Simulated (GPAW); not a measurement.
# CuI (Cmcm): G0W0 on several meshes in GPAW

Aim: the GW shift of CuI (Cmcm) against the k mesh.

Main program and level: GPAW 26.7.0; LDA and many-body steps on it, plane waves.

## (1) The structure

Symmetry: Cmcm, No. 63, orthorhombic system. The conventional cell has a = 7.466 Å, b = 7.422 Å, c = 4.307 Å, α = 90.00°, β = 90.00°, γ = 90.00°. Cu has 2 Cu at 2.46 Å and 3 I at 2.58 to 2.59 Å nearest. I has 3 Cu at 2.58 to 2.59 Å nearest. Farther neighbours and most contacts between anions are not listed.

Structure file:

```xyz
4
Lattice="3.7332 -3.7111 0.0000 3.7332 3.7111 0.0000 0.0000 0.0000 4.3070" Properties=species:S:1:pos:R:3 pbc="T T T"
Cu    3.7332    0.5905    3.2302
Cu    3.7332   -0.5905    1.0767
I     3.7332   -2.0043    3.2302
I     3.7332    2.0043    1.0767
```

The cell and positions are those that the Materials Project relaxed with its own functionals (PBE, PBE+U or r2SCAN), kept fixed. This is not the form that CuI usually takes at ambient conditions. Spin-orbit coupling is left out unless a step names it.

## (2) Empty states on the mesh, 2×2×2 mesh, 411 bands

This step: GPAW 26.7.0; DFT, LDA, plane waves, PAW.

The sums over transitions need many empty states on a uniform mesh; this step solves for them.

run.py reads:

```python
import json
import numpy as np
from gpaw.mpi import world
from gpaw import GPAW

calc = GPAW('gs.gpw').fixed_density(kpts={'size': (2, 2, 2), 'gamma': True},
    parallel={'domain': 1, 'band': 1},
    txt='nscf.txt')
calc.diagonalize_full_hamiltonian(nbands=411)
calc.write('full.gpw', mode='all')
res = {}
kpts = calc.get_ibz_k_points()
res['kpts'] = kpts
res['eigenvalues'] = [calc.get_eigenvalues(kpt=k) for k in range(len(kpts))]
res['n_electrons'] = calc.get_number_of_electrons()

if world.rank == 0:
    with open('result.json', 'w') as f:
        json.dump(res, f, default=lambda x: x.tolist())
```

Run with:

```bash
> mpirun -n 4 gpaw python run.py
```

Numbers of over 12 decimals in the logs are rounded to 6 here.

The program printed:

```text
Diagonalizing LCAO Hamiltonian
Converting LCAO to pw mode
convergence criteria:
- Maximum integral of absolute [eigenst]ate change: 4e-08 eV^2 / valence electron
maximum number of iterations: 100

SCF iterations
|iter     |     time |      energy | eigst |  dens |
|iter:   1|  |             | +0.92 |       |
|iter:   2|  |             | -0.37 |       |
|iter:   3|  |             | -1.92 |       |
[...]
|iter:   9|  |             | -6.48 |       |
|iter:  10|  |             | -7.28 |       |
|iter:  11|  |             | -7.67c|       |
SCF steps: 11
  __  _  _
 | _ |_)|_||  |
 |__||  | ||/\| - 26.7.0

Input parameters:
  mode=PW(ecut=600.0),
  convergence={'density': 1e-06, 'bands': -3},
  gpts=array([30, 30, 25]),
  kpts=MonkhorstPack(size=(2, 2, 2), gamma=True),
  maxiter=100,
  nbands=26,
  occupations=Occupations(name='fermi-dirac', width=0.001, fixmagmom=False),
  parallel={'domain': 1, 'band': 1},
  xc=XC(name='LDA')
Matrix size: 3997x3997
# Writing to full.gpw (mode='all')
  [... matrices ...]

timing:  # [seconds]
  Total: 97.328  # ━━━━━━━━━━━━━━━━━━━━━━━━━━━━━━━━━━━━━━━━━━━━━━━━━━━━━━━━━━
```

Run time: 1.7 min. Hardware: 4 MPI ranks of Arm Neoverse V2, shared host; peak memory 4.8 GiB.

Numbers from this step:

* gap: 0.8663 eV
* k of the valence top: 0, 0, 0
* k of the conduction bottom: 0, 0, 0
* least direct gap: 0.8663 eV
* k points computed: 6
* lowest point of the top converged band, above the valence top: 120.6222 eV

On this mesh the gap is 0.866 eV.

## (3) 2×2×2

G0W0 replaces the xc potential by the self-energy, built once from these orbitals. Only a window of levels is corrected, while the sums run over the empty bands that the input names.

This step: G0W0 on LDA, plane waves, PAW.

run.py reads:

```python
import json
import numpy as np
from gpaw.mpi import world
from gpaw.response.g0w0 import G0W0

gw = G0W0('full.gpw',
    filename='gw',
    kpts=[0],
    bands=(16, 20),
    ecut=39,
    nbands=66,
    integrate_gamma='WS',
    ppa=True)
gw.calculate()
res = {mode: {k: v for k, v in r.items() if k != 'sigma_eskwn'}
       for mode, r in gw.all_results.items()}

if world.rank == 0:
    with open('result.json', 'w') as f:
        json.dump(res, f, default=lambda x: x.tolist())
```

Run with:

```bash
> mpirun -n 4 gpaw python run.py
```

The program printed:

```text
Using integrator: PointIntegrator
FrequencyGridDescriptor(from 0.000+0.000j to 0.000+27.211j eV, 2 points)
Nonperiodic BCs:  [False False False]
Using integrator: PointIntegrator
FrequencyGridDescriptor(from 0.000+0.000j to 0.000+27.211j eV, 2 points)
Nonperiodic BCs:  [False False False]
  ___  _ _ _
 |   || | | |
 | | || | | |
 |__ ||_____|
 |___|

BZ k-points: Symmetries present (total): 4

  [... matrices ...]
8 k-points: 2 x 2 x 2 Monkhorst-Pack grid + [1/4,1/4,1/4]
6 k-points in the irreducible part of the Brillouin zone
       k-points in crystal coordinates                weights
   0:     0.00000000    0.00000000    0.00000000          1/8
   1:     0.00000000    0.00000000    0.50000000          1/8
   2:     0.50000000    0.00000000    0.00000000          2/8
   3:     0.50000000    0.00000000    0.50000000          2/8
   4:     0.50000000    0.50000000    0.00000000          1/8
   5:     0.50000000    0.50000000    0.50000000          1/8

Distributing spins, k-points and bands (1 x 1 x 4) over 4 processes
Number of blocks: 1

Quasi particle states:
k-points (IBZ indices): [0]
Band range: (16, 20)
  [... matrices ...]
Computational parameters:
Plane wave cut-off: 39 eV
Number of bands: 66
Coulomb cutoff: None
Broadening: 0.1 eV

fxc modes: GW
Kernel: RPA
Using Godby-Needs plasmon-pole approximation:
  Fitting energy: i*E0, E0 = 1.000 Hartree
Summing all q:

Calculating screened Coulomb potential
No Coulomb truncation
FrequencyGridDescriptor(from 0.000+0.000j to 0.000+27.211j eV, 2 points)
Removing empty qpoint cache files...

Calculating chi0 body with:
    Ground state adapter containing:
    Number of spins: 1
    Number of kpoints: 8
    Number of irreducible kpoints: 6
    Number of completely occupied states: 18
    Number of partially occupied states: 18
    Occupied states memory: 6.179810 M / cpu

    Linear response parametrization:
    q_c: [0.0, 0.0, 0.0]
    Number of frequency points: 2
    Planewave cutoff: 39.0
    Number of bands: 66
    Number of planewaves: 73
    Broadening (eta): 1e-06
    comm.size: 4
    kncomm.size: 4
    blockcomm.size: 1

    Memory estimate of potentially large arrays:
        chi0_wGG: 0.162628 M / cpu
Integrating chi0 body.

Symmetries of q_c:
    Direct symmetries (Uq -> q): 4
    Indirect symmetries (TUq -> q): 0
In total 4 allowed symmetries.

  [... matrices ...]
6 groups of equivalent kpoints. 25.0% reduction.

Integral kind: response function
Integrating chi0 head and wings.

Symmetries of q_c:
    Direct symmetries (Uq -> q): 4
    Indirect symmetries (TUq -> q): 0
In total 4 allowed symmetries.

  [... matrices ...]
6 groups of equivalent kpoints. 25.0% reduction.

Integral kind: response function wings

Calculating chi0 body with:
    Ground state adapter containing:
    Number of spins: 1
    Number of kpoints: 8
    Number of irreducible kpoints: 6
    Number of completely occupied states: 18
    Number of partially occupied states: 18
    Occupied states memory: 6.179810 M / cpu

    Linear response parametrization:
[... the further q-points ...]

Results:
f:      Occupation numbers
eps:     KS-eigenvalues [eV]
vxc:     KS vxc [eV]
exx:     Exact exchange [eV]
sigma:   Self-energies [eV]
dsigma:  Self-energy derivatives
Z:       Renormalization factors
qp:      QP-energies [eV]

k-point 0 (0): (0.000, 0.000, 0.000)                GW
band       f     eps     vxc     exx   sigma  dsigma       Z      qp
                                                                   GW
  16   1.000   2.576 -24.384 -28.696   3.841  -0.318   0.759   2.218
  17   1.000   3.510 -29.283 -34.450   4.403  -0.323   0.756   2.933
  18   0.000   4.377 -14.521 -10.129  -3.015  -0.246   0.802   5.482
  19   0.000   5.163  -9.798  -6.052  -3.095  -0.239   0.807   5.688
```

The job ended after 8 s (4 MPI ranks; peak memory 1.3 GiB; 31 s of CPU time).

This step gave:

| Item | Value |
| --- | --- |
| G0W0 gap on the points computed | 2.549 eV |
| least direct G0W0 gap on the computed points | 2.549 eV |
| Z at the valence top | 0.7560 |
| Z at the conduction bottom | 0.8024 |
| starting gap on the mesh | 0.8663 eV |
| k of the valence top | 0, 0, 0 |
| k of the conduction bottom | 0, 0, 0 |

The gap on the mesh goes from 0.87 eV to 2.55 eV, a correction of +1.68 eV.

## (4) Empty states on the mesh, 4×4×4 mesh, 76 bands

This step: DFT, LDA, plane waves, PAW.

run.py reads:

```python
import json
import numpy as np
from gpaw.mpi import world
from gpaw import GPAW

calc = GPAW('gs.gpw').fixed_density(kpts={'size': (4, 4, 4), 'gamma': True},
    nbands=88,
    convergence={'bands': 76},
    txt='nscf.txt')
calc.write('full.gpw', mode='all')
res = {}
kpts = calc.get_ibz_k_points()
res['kpts'] = kpts
res['eigenvalues'] = [calc.get_eigenvalues(kpt=k) for k in range(len(kpts))]
res['n_electrons'] = calc.get_number_of_electrons()

if world.rank == 0:
    with open('result.json', 'w') as f:
        json.dump(res, f, default=lambda x: x.tolist())
```

Run with:

```bash
> mpirun -n 4 gpaw python run.py
```

The program printed:

```text
Diagonalizing LCAO Hamiltonian
Converting LCAO to pw mode
convergence criteria:
- Maximum integral of absolute [eigenst]ate change: 4e-08 eV^2 / valence electron
maximum number of iterations: 100

SCF iterations
|iter     |     time |      energy | eigst |  dens |
|iter:   1|  |             | +3.85 |       |
|iter:   2|  |             | +2.52 |       |
|iter:   3|  |             | +1.58 |       |
[...]
|iter:  14|  |             | -6.51 |       |
|iter:  15|  |             | -6.94 |       |
|iter:  16|  |             | -7.46c|       |
SCF steps: 16
  __  _  _
 | _ |_)|_||  |
 |__||  | ||/\| - 26.7.0

Input parameters:
  mode=PW(ecut=600.0),
  convergence={'bands': 76},
  gpts=array([30, 30, 25]),
  kpts=MonkhorstPack(size=(4, 4, 4), gamma=True),
  maxiter=100,
  nbands=88,
  occupations=Occupations(name='fermi-dirac', width=0.001, fixmagmom=False),
  parallel={},
  xc=XC(name='LDA')
# Writing to full.gpw (mode='all')
  [... matrices ...]

timing:  # [seconds]
  Total: 0.061  # ━━━━━━━━━━━━━━━━━━━━━━━━━━━━━━━━━━━━━━━━━━━━━━━━━━━━━━━━━━━
```

It took 45 s on 4 MPI ranks; peak memory 0.99 GiB; 3 min of CPU time.

Numbers from this step:

- gap: 0.8663 eV
- k of the valence top: 0, 0, 0
- k of the conduction bottom: 0, 0, 0
- least direct gap: 0.8663 eV
- k points computed: 24
- lowest point of the top converged band, above the valence top: 30.39 eV

On this mesh the gap is 0.866 eV.

## (5) 4×4×4

This step: G0W0 on LDA, plane waves, PAW.

run.py reads:

```python
import json
import numpy as np
from gpaw.mpi import world
from gpaw.response.g0w0 import G0W0

gw = G0W0('full.gpw',
    filename='gw',
    kpts=[0],
    bands=(16, 20),
    ecut=39,
    nbands=66,
    integrate_gamma='WS',
    ppa=True)
gw.calculate()
res = {mode: {k: v for k, v in r.items() if k != 'sigma_eskwn'}
       for mode, r in gw.all_results.items()}

if world.rank == 0:
    with open('result.json', 'w') as f:
        json.dump(res, f, default=lambda x: x.tolist())
```

Run with:

```bash
> mpirun -n 4 gpaw python run.py
```

The program printed:

```text
Using integrator: PointIntegrator
FrequencyGridDescriptor(from 0.000+0.000j to 0.000+27.211j eV, 2 points)
Nonperiodic BCs:  [False False False]
Using integrator: PointIntegrator
FrequencyGridDescriptor(from 0.000+0.000j to 0.000+27.211j eV, 2 points)
Nonperiodic BCs:  [False False False]
  ___  _ _ _
 |   || | | |
 | | || | | |
 |__ ||_____|
 |___|

BZ k-points: Symmetries present (total): 4

  [... matrices ...]
64 k-points: 4 x 4 x 4 Monkhorst-Pack grid + [1/8,1/8,1/8]
24 k-points in the irreducible part of the Brillouin zone
       k-points in crystal coordinates                weights
   0:     0.00000000    0.00000000    0.00000000          1/64
   1:     0.00000000    0.00000000    0.25000000          2/64
   2:     0.00000000    0.00000000    0.50000000          1/64
[...]
9:     0.25000000    0.00000000    0.25000000          4/64
          ...
  23:     0.50000000    0.50000000    0.50000000          1/64

Distributing spins, k-points and bands (1 x 1 x 4) over 4 processes
Number of blocks: 1

Quasi particle states:
k-points (IBZ indices): [0]
Band range: (16, 20)
  [... matrices ...]
Computational parameters:
Plane wave cut-off: 39 eV
Number of bands: 66
Coulomb cutoff: None
Broadening: 0.1 eV

fxc modes: GW
Kernel: RPA
Using Godby-Needs plasmon-pole approximation:
  Fitting energy: i*E0, E0 = 1.000 Hartree
Summing all q:

Calculating screened Coulomb potential
No Coulomb truncation
FrequencyGridDescriptor(from 0.000+0.000j to 0.000+27.211j eV, 2 points)
Removing empty qpoint cache files...

Calculating chi0 body with:
    Ground state adapter containing:
    Number of spins: 1
    Number of kpoints: 64
    Number of irreducible kpoints: 24
    Number of completely occupied states: 18
    Number of partially occupied states: 18
    Occupied states memory: 6.179810 M / cpu

    Linear response parametrization:
    q_c: [0.0, 0.0, 0.0]
    Number of frequency points: 2
    Planewave cutoff: 39.0
    Number of bands: 66
    Number of planewaves: 73
    Broadening (eta): 1e-06
    comm.size: 4
    kncomm.size: 4
    blockcomm.size: 1

    Memory estimate of potentially large arrays:
        chi0_wGG: 0.162628 M / cpu
Integrating chi0 body.

Symmetries of q_c:
    Direct symmetries (Uq -> q): 4
    Indirect symmetries (TUq -> q): 0
In total 4 allowed symmetries.

  [... matrices ...]
24 groups of equivalent kpoints. 62.5% reduction.

Integral kind: response function
Integrating chi0 head and wings.

Symmetries of q_c:
    Direct symmetries (Uq -> q): 4
    Indirect symmetries (TUq -> q): 0
In total 4 allowed symmetries.

  [... matrices ...]
24 groups of equivalent kpoints. 62.5% reduction.

Integral kind: response function wings

Calculating chi0 body with:
    Ground state adapter containing:
    Number of spins: 1
    Number of kpoints: 64
    Number of irreducible kpoints: 24
    Number of completely occupied states: 18
    Number of partially occupied states: 18
    Occupied states memory: 6.179810 M / cpu

    Linear response parametrization:
[... the further q-points ...]

Results:
f:      Occupation numbers
eps:     KS-eigenvalues [eV]
vxc:     KS vxc [eV]
exx:     Exact exchange [eV]
sigma:   Self-energies [eV]
dsigma:  Self-energy derivatives
Z:       Renormalization factors
qp:      QP-energies [eV]

k-point 0 (0): (0.000, 0.000, 0.000)                GW
band       f     eps     vxc     exx   sigma  dsigma       Z      qp
                                                                   GW
  16   1.000   2.576 -24.384 -28.657   3.632  -0.302   0.768   2.083
  17   1.000   3.510 -29.283 -34.116   4.038  -0.305   0.766   2.902
  18   0.000   4.377 -14.521 -10.374  -2.665  -0.230   0.813   5.582
  19   0.000   5.163  -9.798  -6.139  -2.852  -0.224   0.817   5.822
```

It took 81 s on 4 MPI ranks; peak memory 1.8 GiB; 5.4 min of CPU time.

Numbers from this step:

| Quantity | Value |
| --- | --- |
| G0W0 gap on the points computed | 2.680 eV |
| least direct G0W0 gap on the computed points | 2.680 eV |
| Z at the valence top | 0.7664 |
| Z at the conduction bottom | 0.8129 |
| starting gap on the mesh | 0.8663 eV |
| k of the valence top | 0, 0, 0 |
| k of the conduction bottom | 0, 0, 0 |

Against G0W0 in GPAW (2×2×2 mesh, 66 bands, screening to 39 eV, Godby-Needs plasmon pole), the gap moves by +0.131 eV.

## (6) Side by side

Times are wall times on 4 MPI ranks of Arm Neoverse V2, shared host, good to a factor of about two.

| run | mesh | bands | screening cutoff (eV) | DFT gap (eV) | gap on the mesh (eV) | direct (eV) | time |
| --- | --- | --- | --- | --- | --- | --- | --- |
| 2×2×2 | 2×2×2 | 66 | 39 | 0.866 | 2.549 | 2.549 | 8 s |
| 4×4×4 | 4×4×4 | 66 | 39 | 0.866 | 2.680 | 2.680 | 81 s |

## (7) What came out

```yaml
2x2x2: 2.549 eV
4x4x4: 2.680 eV
known_limits: not at the basis limit; d shell near the gap, gap tends to lie low; no spin-orbit coupling; coarse k mesh
```

4×4×4: +0.131 eV against 2×2×2. Bands and cutoff are finite, so the gap is not at the basis limit. The miss can reach some tenths of an eV and take either sign; the mesh is an error of its own. These stock PAW sets were not made for GW; the filled d or f shell of I lies in the frozen core, which bears on start and correction. In the G0W0 runs levels were corrected at 1 k point alone, so a gap called «on the mesh» is the least over those, and an edge elsewhere would be missed. The 2×2×2 mesh is coarse for this cell, which bears on the long-range parts of exchange and screening. Mesh or cutoff lie under what a gap needs, so these runs test behaviour and cost; their gaps are not to be quoted. A d shell, filled or nearly so, lies near the gap. One-shot GW converges very slowly in bands there, not always from below, and on a semilocal start the gap tends to come out low; starts rich in exact exchange can overshoot instead. The many-body steps are scalar-relativistic: spin-orbit coupling is not in them.

[Paths, hosts, dates, memory and timing lines, banners, echoed tables and standing remarks are left out of the program output.]

[Logs are printed without paths, hosts, clocks, repeated set-up lines and the standing remarks that a program may print on its own settings, such as how far it seeks lower states.]

[Runs of the session that timed out or met a known fault of the program may be left out.]

[Hosts, paths, dates, database ids (printed as entryN), source tags and the programs' standing remarks are cut or masked in the printed files.]
